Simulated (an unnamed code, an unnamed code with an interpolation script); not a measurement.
# From a coarse GW mesh to bands everywhere: ZnCl2 (I-42d)

Wanted: quasiparticle gap and band widths of ZnCl2 (I-42d) over the whole zone.

Main program and level: unnamed code; LDA, Wannier functions and G0W0, plane waves, PAW.

Most raw output is cut from this account.

The database entry behind the starting cell has ideal inner coordinates that were not refined, so it need not match the best structure at ambient conditions.

## Step 1: Starting point

The structure is tetragonal, space group I-42d (No. 122). The conventional cell has a = 5.398 Å, b = 5.398 Å, c = 10.330 Å, α = 90.00°, β = 90.00°, γ = 90.00°. Zn has 4 Cl at 2.30 Å nearest. Nearest to Cl lie 2 Zn at 2.30 Å. Farther neighbours and most contacts between anions are not listed.

The cell and positions come from the Crystallography Open Database and are kept as given unless a step says otherwise.

## Step 2: LDA bands

Levels along a band path, at the cheap level, show where the edges lie and whether the meshes to come will hold them.

This step: DFT, LDA, plane waves, PAW; PAW set soft_1.

File input.yaml:

```yaml
crystal:
  lattice:
    - [-2.699, 2.699, 5.165]
    - [2.699, -2.699, 5.165]
    - [2.699, 2.699, -5.165]
  atoms:
    - { symbol: Zn, position: [0.0, 0.0, 0.0] }
    - { symbol: Zn, position: [0.75, 0.25, 0.5] }
    - { symbol: Cl, position: [0.375, 0.375, 0.5] }
    - { symbol: Cl, position: [0.625, 0.125, 0.0] }
    - { symbol: Cl, position: [0.875, 0.875, 0.5] }
    - { symbol: Cl, position: [0.125, 0.625, 0.0] }
kpoints:
  mp_grid: { grid: [4, 4, 4] }
  band_path:
    path:
      - [[0.0, 0.0, 0.0], [0.0, 0.0, 0.5], [0.25, 0.25, 0.25], [0.0, 0.5, 0.0], [0.0, 0.0, 0.0], [0.5, 0.5, -0.5], [0.31826611, 0.68173389, -0.31826611]]
      - [[-0.31826611, 0.31826611, 0.31826611], [0.0, 0.0, 0.0]]
      - [[0.0, 0.0, 0.5], [-0.13653221, 0.13653221, 0.5]]
      - [[0.5, 0.5, -0.13653221], [0.5, 0.5, -0.5]]
    npoints: 10
hamiltonian:
  xc: lda
  pseudopotentials: { kind: paw, paw: { folder: soft_1 }, xc_functional: pbe }
scf:
  occupations: { method: fermi_dirac, width: 0.02 }
  n_extra_bands: 80
output:
  eigenvalues: true
  forces: true
  stress: true
  fatbands: true
  write_density: true
  write_potential: true
  elf: true
  volumetric_format: npy
```

On the command line:

```sh
> dft run input.yaml --threads 2 --pin off --max-ram 92160MiB --backend cuda --events-out ev --progress --plain --runs-dir out --devices 1 --max-vram 13GiB
```

The job ended after 20 s (1 × NVIDIA H100 80GB HBM3 (shared by 6 runs) with 2 threads of AMD EPYC 7R13 (Zen 3), shared host; peak memory 1 GiB; 13 s of CPU time).

Numbers from this step:

```
pressure             : -3.929 GPa
filled bands         : 26
gap                  : 3.576 eV
valence top at       : Γ
conduction bottom at : Γ
least direct gap     : 3.576 eV
```

The gap is direct, at Γ.

Electrostatic potential energy in the ac plane of the conventional cell at fractional y = 0.250, with atoms of Cl within 0.2 Å of it. With pseudopotentials it is smooth inside the atoms' cores, unlike the true potential.

Ten even steps from '0' (-39 eV) to '9' (9 eV), each cell a mean:
```
999999999987889
999999999721268
999999998300038
999999998400049
999999999753589
999999999999999
998888999999999
984114899999999
961001699999999
972002799999999
996446899999999
999999999999999
999999999887899
999999998621379
999999998300048
999999998400048
999999999853579
999999999999999
998889999999999
984114899999999
961001799999999
971002799999999
986446999999999
999999999999999
```
Columns run along a (5.4 Å; values clipped at the 3rd and 97th percentile), rows up along c (10.3 Å), edges of the conventional cell, whose origin can differ from the input's. Atoms in or near the plane, at fractional coordinates: Cl at (0.25, 0.12), Cl at (0.75, 0.38), Cl at (0.25, 0.62), Cl at (0.75, 0.88).

ELF in the ac plane of the conventional cell at fractional y = 0.250, with atoms of Cl within 0.2 Å of it. It is the smooth field of the valence electrons, not physical close to the nuclei.

Values, 24 rows by 15 columns, each cell a mean:
```
0.12 0.11 0.17 0.26 0.26 0.16 0.05 0.09 0.42 0.72 0.82 0.81 0.73 0.53 0.25
0.21 0.08 0.05 0.04 0.04 0.02 0.05 0.32 0.72 0.87 0.85 0.78 0.80 0.78 0.54
0.37 0.09 0.02 0.01 0.01 0.02 0.09 0.44 0.78 0.86 0.64 0.35 0.63 0.84 0.74
0.40 0.08 0.01 0.01 0.02 0.03 0.08 0.33 0.69 0.82 0.69 0.52 0.75 0.87 0.77
0.21 0.03 0.04 0.08 0.09 0.07 0.08 0.17 0.44 0.72 0.81 0.84 0.87 0.84 0.63
0.05 0.13 0.33 0.45 0.43 0.30 0.16 0.11 0.17 0.37 0.59 0.71 0.71 0.56 0.23
0.17 0.51 0.73 0.79 0.78 0.67 0.43 0.19 0.10 0.12 0.20 0.29 0.27 0.13 0.04
0.53 0.81 0.86 0.79 0.78 0.82 0.71 0.40 0.14 0.06 0.04 0.04 0.03 0.02 0.11
0.71 0.88 0.82 0.48 0.43 0.74 0.78 0.54 0.20 0.05 0.02 0.01 0.01 0.02 0.25
0.68 0.87 0.85 0.62 0.56 0.77 0.77 0.50 0.18 0.05 0.02 0.01 0.01 0.02 0.21
0.38 0.74 0.85 0.84 0.83 0.80 0.62 0.31 0.12 0.07 0.07 0.09 0.08 0.03 0.06
0.08 0.35 0.62 0.71 0.68 0.55 0.32 0.15 0.12 0.19 0.33 0.45 0.44 0.26 0.06
0.07 0.04 0.16 0.27 0.26 0.18 0.11 0.12 0.27 0.54 0.73 0.81 0.82 0.72 0.40
0.30 0.04 0.02 0.03 0.05 0.05 0.08 0.23 0.55 0.78 0.80 0.78 0.86 0.87 0.72
0.42 0.09 0.01 0.01 0.01 0.02 0.10 0.39 0.74 0.83 0.61 0.35 0.66 0.86 0.78
0.32 0.09 0.03 0.02 0.01 0.01 0.08 0.42 0.78 0.87 0.74 0.52 0.69 0.82 0.68
0.17 0.08 0.08 0.09 0.08 0.03 0.03 0.22 0.65 0.85 0.87 0.84 0.81 0.71 0.44
0.12 0.17 0.31 0.43 0.45 0.32 0.11 0.04 0.23 0.56 0.71 0.70 0.59 0.37 0.18
0.20 0.44 0.68 0.78 0.80 0.74 0.51 0.15 0.04 0.13 0.27 0.29 0.20 0.12 0.11
0.42 0.72 0.81 0.77 0.80 0.87 0.82 0.51 0.10 0.02 0.03 0.04 0.04 0.06 0.15
0.55 0.78 0.73 0.42 0.51 0.84 0.88 0.70 0.24 0.02 0.01 0.01 0.02 0.05 0.20
0.52 0.78 0.77 0.56 0.61 0.85 0.86 0.66 0.20 0.02 0.01 0.01 0.02 0.05 0.18
0.32 0.64 0.81 0.83 0.84 0.84 0.73 0.36 0.06 0.03 0.08 0.09 0.07 0.07 0.12
0.14 0.31 0.55 0.69 0.71 0.60 0.34 0.08 0.07 0.27 0.45 0.45 0.33 0.18 0.11
```
Columns run along a (5.4 Å), rows up along c (10.3 Å), edges of the conventional cell, whose origin can differ from the input's. Atoms in or near the plane, at fractional coordinates: Cl at (0.25, 0.12), Cl at (0.75, 0.38), Cl at (0.25, 0.62), Cl at (0.75, 0.88).

## Step 3: Wannier functions (Cl:3p Zn:4s) on 8×8×8

Localised functions give a small Hamiltonian that interpolates between mesh points at no cost.

This step: maximally localised Wannier functions, LDA, plane waves, PAW; PAW set soft_1.

input.yaml, the sections that differ from step 2:

```yaml
kpoints:
  mp_grid: { grid: [4, 4, 4] }
scf:
  occupations: { method: fixed }
  n_extra_bands: 80
output:
  wannier:
    kmesh: [8, 8, 8]
    projections: [{ species: Cl, l: p, shell: 3 }, { species: Zn, l: s, shell: 4 }]
    minimise: true
    write_hr: true
    seedname: w
    conv_tol: 1.0e-06
    max_iter: 20000
    stability_check: false
    disentanglement:
      window: [-3.17, 9.22]
      frozen_window: [-3.17, 6.22]
      conv_tol: 1.0e-08
# crystal, hamiltonian: as in step 2
```

Elapsed: 16 s, on 1 × NVIDIA H100 80GB HBM3 (shared by 6 runs) with 2 threads; peak memory 1.9 GiB; 17 s of CPU time.

w.win, one line in 2:

```text
! dft wannier90 interface
! states of the run's bands (counted from 1): 1-32
num_wann  = 14
conv_tol = 1e-6
dis_win_min = -3.17
dis_froz_min = -3.17
dis_num_iter = 10000
guiding_centres = true
write_hr = true
begin unit_cell_cart
                   -2.699                    2.699                    5.165
                    2.699                    2.699                   -5.165

Zn                       0.0                      0.0                      0.0
Cl                     0.375                    0.375                      0.5
Cl                     0.875                    0.875                      0.5
end atoms_frac
mp_grid = 8 8 8
```

Numbers from this step:

| Quantity | Value |
| --- | --- |
| gauge-invariant spread | 30.12 Å² |
| diagonal spread | 0.02071 Å² |
| off-diagonal spread | 0.8811 Å² |
| total spread | 31.02 Å² |
| least projectability | 0.5454 |
| localisation steps | 40 |
| disentanglement steps | 85 |
| r.m.s. interpolation error | 1.03e-4 eV |
| r.m.s. error near the gap | 1.14e-4 eV |

Near the gap the model misses directly solved bands by 0.1 meV r.m.s. and by 2 meV at most in the window tested. This tests the starting bands, not the corrections carried with them.

Wannier functions, by row:

| function | x (Å) | y (Å) | z (Å) | spread (Å²) | nearest atom | distance (Å) |
| --- | --- | --- | --- | --- | --- | --- |
| 1 | 1.18 | 1.349 | 1.291 | 2.016 | Cl3 | 0.169 |
| 2 | 1.283 | 1.35 | 1.291 | 1.839 | Cl3 | 0.067 |
| 3 | 1.177 | 1.35 | 1.291 | 2.039 | Cl3 | 0.172 |
| 4 | -1.35 | 1.519 | 3.874 | 2.016 | Cl4 | 0.169 |
| 5 | -1.35 | 1.522 | 3.874 | 2.039 | Cl4 | 0.172 |
| 6 | -1.349 | 1.416 | 3.874 | 1.839 | Cl4 | 0.067 |
| 7 | 1.519 | 1.35 | 6.456 | 2.016 | Cl5 | 0.169 |
| 8 | 1.416 | 1.35 | 6.456 | 1.839 | Cl5 | 0.067 |
| 9 | 1.522 | 1.349 | 6.456 | 2.039 | Cl5 | 0.172 |
| 10 | 1.349 | -1.519 | 3.874 | 2.016 | Cl6 | 0.169 |
| 11 | 1.349 | -1.522 | 3.874 | 2.039 | Cl6 | 0.172 |
| 12 | 1.349 | -1.416 | 3.874 | 1.839 | Cl6 | 0.067 |
| 13 | 0 | 0 | 0 | 3.724 | Zn1 | 0 |
| 14 | 0 | 2.699 | 2.583 | 3.724 | Zn2 | 0 |

Frozen up to 4.98 eV; above it the model need not follow the bands. The electronic bands at the labelled points (eV, zero at the valence-band top):

| point | band 23 | band 24 | band 25 | band 26 | band 27 | band 28 |
| --- | --- | --- | --- | --- | --- | --- |
| Γ | -1.07 | -0.06 | -0.06 | 0.00 | 3.58 | 5.93 |
| halfway | -0.77 | -0.59 | -0.37 | -0.15 | 4.55 | 5.87 |
| X | -0.44 | -0.44 | -0.30 | -0.30 | 5.04 | 5.04 |
| halfway | -0.44 | -0.44 | -0.35 | -0.35 | 5.06 | 5.06 |
| P | -0.41 | -0.41 | -0.41 | -0.41 | 5.08 | 5.08 |
| halfway | -0.61 | -0.54 | -0.43 | -0.34 | 5.00 | 5.59 |
| N | -0.72 | -0.62 | -0.46 | -0.32 | 5.14 | 5.98 |
| halfway | -0.88 | -0.63 | -0.24 | -0.12 | 4.32 | 6.02 |
| Γ | -1.07 | -0.06 | -0.06 | 0.00 | 3.58 | 5.93 |
| halfway | -0.99 | -0.49 | -0.24 | -0.24 | 4.25 | 5.75 |
| M | -0.88 | -0.88 | -0.48 | -0.48 | 5.22 | 5.22 |
| halfway | -0.96 | -0.63 | -0.55 | -0.39 | 5.26 | 5.39 |
| S | -0.90 | -0.66 | -0.44 | -0.28 | 5.28 | 5.75 |
| jump to S0 | -0.90 | -0.66 | -0.44 | -0.28 | 5.28 | 5.75 |
| halfway | -0.83 | -0.62 | -0.31 | -0.22 | 4.48 | 6.08 |
| Γ | -1.07 | -0.06 | -0.06 | 0.00 | 3.58 | 5.93 |
| jump to X | -0.44 | -0.44 | -0.30 | -0.30 | 5.04 | 5.04 |
| halfway | -0.46 | -0.46 | -0.32 | -0.32 | 5.08 | 5.08 |
| R | -0.49 | -0.49 | -0.36 | -0.36 | 5.17 | 5.17 |
| jump to G | -0.49 | -0.49 | -0.36 | -0.36 | 5.17 | 5.17 |
| halfway | -0.68 | -0.68 | -0.45 | -0.45 | 5.34 | 5.34 |
| M | -0.88 | -0.88 | -0.48 | -0.48 | 5.22 | 5.22 |

The same for Kohn-Sham, solved directly:

| point | band 23 | band 24 | band 25 | band 26 | band 27 | band 28 |
| --- | --- | --- | --- | --- | --- | --- |
| Γ | -1.07 | -0.06 | -0.06 | 0.00 | 3.58 | 5.93 |
| X | -0.44 | -0.44 | -0.30 | -0.30 | 5.03 | 5.03 |
| P | -0.41 | -0.41 | -0.41 | -0.41 | 5.08 | 5.08 |
| N | -0.72 | -0.62 | -0.46 | -0.32 | 5.14 | 5.92 |
| Γ | -1.07 | -0.06 | -0.06 | 0.00 | 3.58 | 5.93 |
| M | -0.88 | -0.88 | -0.48 | -0.48 | 5.22 | 5.22 |
| S | -0.90 | -0.66 | -0.44 | -0.28 | 5.25 | 5.75 |
| S0 | -0.90 | -0.66 | -0.44 | -0.28 | 5.25 | 5.75 |
| Γ | -1.07 | -0.06 | -0.06 | 0.00 | 3.58 | 5.93 |
| X | -0.44 | -0.44 | -0.30 | -0.30 | 5.03 | 5.03 |
| R | -0.49 | -0.49 | -0.36 | -0.36 | 5.16 | 5.16 |
| G | -0.49 | -0.49 | -0.36 | -0.36 | 5.16 | 5.16 |
| M | -0.88 | -0.88 | -0.48 | -0.48 | 5.22 | 5.22 |

## Step 4: G0W0 at every point of the mesh: 4×4×4 mesh, 627 empty bands, screening to 150 eV, PAW set soft_1 files

Now the one-shot GW correction: screening in the RPA, then the self-energy of the levels asked for.

This step: G0W0 on LDA, plane waves, PAW; PAW set soft_1.

input.yaml, the sections that differ from step 3:

```yaml
scf:
  occupations: { method: fixed }
gw:
  n_empty_bands: 627
  ecut_chi: 150.0
  qp_bands: [v12, c1]
  screening: { model: contour_deformation }
# crystal, kpoints, hamiltonian: as in step 3
# output: removed
```

Run time: 57 s. Hardware: 1 × NVIDIA H100 80GB HBM3 (shared by 6 runs) with 2 threads; peak memory 1.9 GiB.

Numbers from this step:

| Item | Value |
| --- | --- |
| bands summed | 653 |
| RPA ε∞ on this mesh (eigenvalues) | 3.029, 3.029, 3.172 |
| plane waves in the screening matrix | 623 |
| q-points in the mesh | 64 |
| G0W0 gap on the mesh | 6.093 eV |
| k of the valence top | 0, 0, 0 |
| k of the conduction bottom | 0, 0, 0 |
| starting gap on the mesh | 3.576 eV |
| Z at the valence top | 0.7734 |
| Z at the conduction bottom | 0.8234 |
| least direct G0W0 gap on the computed points | 6.093 eV |

The gap on the mesh goes from 3.58 eV to 6.09 eV, a correction of +2.52 eV. Between the two edge states, bare exchange in place of the xc potential would open the gap by 9.16 eV, and correlation takes back 6.64 eV.

## Step 5: Interpolating the corrections

A script adds the corrections, carried to the Wannier functions and back, to the LDA levels, along the path and on a 13×13×13 mesh.

| Property | Result |
| --- | --- |
| G0W0 gap over the zone | 6.093 eV |
| valence top at | Γ |
| conduction bottom at | Γ |
| starting gap over the zone | 3.576 eV |
| least direct G0W0 gap | 6.093 eV |
| G0W0 gap on the mesh | 6.093 eV |
| valence width, start | 4.262 eV |
| valence width, G0W0 | 4.187 eV |
| gap by a rigid shift | 6.094 eV |

Levels solved directly plus the interpolated quasiparticle correction. Limits: finite bands, cutoff and mesh; d shell near the gap, gap tends to lie low. Quasiparticle bands along the path, in eV, zero at the valence-band top of each set:

| point | band 23 | band 24 | band 25 | band 26 | band 27 |
| --- | --- | --- | --- | --- | --- |
| Γ | -1.12 | -0.05 | -0.05 | 0.00 | 6.09 |
| halfway | -0.81 | -0.66 | -0.40 | -0.16 | 7.21 |
| X | -0.49 | -0.49 | -0.35 | -0.35 | 7.79 |
| halfway | -0.49 | -0.49 | -0.39 | -0.39 | 7.82 |
| P | -0.47 | -0.47 | -0.46 | -0.46 | 7.84 |
| halfway | -0.66 | -0.59 | -0.49 | -0.38 | 7.78 |
| N | -0.76 | -0.69 | -0.48 | -0.38 | 7.91 |
| halfway | -0.91 | -0.69 | -0.25 | -0.13 | 6.92 |
| Γ | -1.12 | -0.05 | -0.05 | 0.00 | 6.09 |
| halfway | -1.02 | -0.51 | -0.26 | -0.26 | 6.84 |
| M | -0.88 | -0.88 | -0.55 | -0.55 | 8.01 |
| halfway | -1.00 | -0.67 | -0.62 | -0.44 | 8.02 |
| S | -0.94 | -0.72 | -0.47 | -0.32 | 8.05 |
| jump to S0 | -0.94 | -0.72 | -0.47 | -0.32 | 8.05 |
| halfway | -0.86 | -0.67 | -0.34 | -0.25 | 7.12 |
| Γ | -1.12 | -0.05 | -0.05 | 0.00 | 6.09 |
| jump to X | -0.49 | -0.49 | -0.35 | -0.35 | 7.79 |
| halfway | -0.50 | -0.50 | -0.36 | -0.36 | 7.84 |
| R | -0.52 | -0.52 | -0.41 | -0.41 | 7.95 |
| jump to G | -0.52 | -0.52 | -0.41 | -0.41 | 7.95 |
| halfway | -0.72 | -0.72 | -0.51 | -0.51 | 8.11 |
| M | -0.88 | -0.88 | -0.55 | -0.55 | 8.01 |

The same for LDA:

| point | band 23 | band 24 | band 25 | band 26 | band 27 |
| --- | --- | --- | --- | --- | --- |
| Γ | -1.07 | -0.06 | -0.06 | 0.00 | 3.58 |
| X | -0.44 | -0.44 | -0.30 | -0.30 | 5.03 |
| P | -0.41 | -0.41 | -0.41 | -0.41 | 5.08 |
| N | -0.72 | -0.62 | -0.46 | -0.32 | 5.14 |
| Γ | -1.07 | -0.06 | -0.06 | 0.00 | 3.58 |
| M | -0.88 | -0.88 | -0.48 | -0.48 | 5.22 |
| S | -0.90 | -0.66 | -0.44 | -0.28 | 5.25 |
| S0 | -0.90 | -0.66 | -0.44 | -0.28 | 5.25 |
| Γ | -1.07 | -0.06 | -0.06 | 0.00 | 3.58 |
| X | -0.44 | -0.44 | -0.30 | -0.30 | 5.03 |
| R | -0.49 | -0.49 | -0.36 | -0.36 | 5.16 |
| G | -0.49 | -0.49 | -0.36 | -0.36 | 5.16 |
| M | -0.88 | -0.88 | -0.48 | -0.48 | 5.22 |

Minima of the lowest conduction band, from levels solved directly at the displaced points, plus the interpolated correction; masses are left empty at degenerate points, on flat bands and where the interpolated correction rules the curvature; G0W0 masses are rough. Conduction valleys, by row:

| point | k (reciprocal lattice) | valleys in the zone | G0W0 level above the valence top (eV) | LDA level above the valence top (eV) | G0W0 principal masses (m_e) | LDA principal masses (m_e) |
| --- | --- | --- | --- | --- | --- | --- |
| Γ | 0.000 0.000 0.000 | 1 | 6.093 | 3.576 | 0.394 0.394 0.425 | 0.412 0.412 0.413 |

Second differences of levels solved directly at the displaced points, plus the interpolated correction, at the quasiparticle band edges; no spin-orbit coupling; left empty where the band is flat or the interpolated correction rules the curvature. Effective masses, by row:

| carrier | point | Cartesian direction | band | LDA mass (m_e) | G0W0 mass (m_e) |
| --- | --- | --- | --- | --- | --- |
| hole | Γ | 100 | 26 | 1.666 | 1.475 |
| hole | Γ | 010 | 26 | 1.666 | 1.475 |
| hole | Γ | 001 | 26 | 0.553 | 0.571 |
| hole | Γ | 110 | 26 | 1.665 | 1.474 |
| hole | Γ | 111 | 26 | 0.998 | 0.967 |
| electron | Γ | 100 | 27 | 0.412 | 0.394 |
| electron | Γ | 010 | 27 | 0.412 | 0.394 |
| electron | Γ | 001 | 27 | 0.412 | 0.424 |
| electron | Γ | 110 | 27 | 0.412 | 0.394 |
| electron | Γ | 111 | 27 | 0.411 | 0.403 |

Corrections by starting level (eV, on the run's own energy scale, so only their differences matter):

| start | correction |
| --- | --- |
| -4.26 | −1.36 |
| -3.73 | −1.46 |
| -3.21 | −1.37 |
| -2.38 | −1.45 |
| -1.99 | −1.42 |
| -1.76 | −1.47 |
| -1.51 | −1.46 |
| -1.33 | −1.43 |
| -1.12 | −1.49 |
| -0.99 | −1.47 |
| -0.76 | −1.47 |
| -0.51 | −1.49 |
| -0.42 | −1.49 |
| -0.24 | −1.45 |
| -0.06 | −1.42 |
| 3.58 | +1.09 |
| 5.30 | +1.36 |

## Step 6: Results

| Property | Result |
| --- | --- |
| LDA gap | 3.58 eV |
| G0W0 gap over the zone | 6.09 eV, direct |
| least direct G0W0 gap, in the model | 6.09 eV |
| GW settings | 4×4×4 mesh, 627 empty bands, screening to 150 eV, PAW set soft_1 files |
| known limits | not at the basis limit; d shell near the gap, gap tends to lie low |

**Reading.** The Wannier model follows the LDA bands to under 1 meV r.m.s. near the gap. The G0W0 gap over the zone is 6.09 eV, direct, from Γ to Γ; on the mesh alone it is 6.09 eV, nearly the same. The valence width in the model goes from 4.26 eV to 4.19 eV. At the band edge the lightest electron mass is 0.41 m_e at the start and 0.39 m_e in G0W0; the G0W0 masses rest on corrections from the 4×4×4 mesh alone and are rough. Bands and cutoff are finite, so the gap is not at the basis limit. The miss can reach some tenths of an eV and take either sign; the mesh is an error of its own. Above the frozen window of the model the interpolated levels need not meet the computed ones, even at points of the mesh. A d shell, filled or nearly so, lies near the gap. One-shot GW converges very slowly in bands there, not always from below, and on a semilocal start the gap tends to come out low; starts rich in exact exchange can overshoot instead.

[Paths, hosts, dates, memory and timing lines, banners, echoed tables and standing remarks are left out of the program output.]

[Logs are printed without paths, hosts, clocks, repeated set-up lines and the standing remarks that a program may print on its own settings, such as how far it seeks lower states.]

[Runs of the session that timed out or met a known fault of the program may be left out.]

[Hosts, paths, dates, database ids (printed as entryN), source tags and the programs' standing remarks are cut or masked in the printed files.]
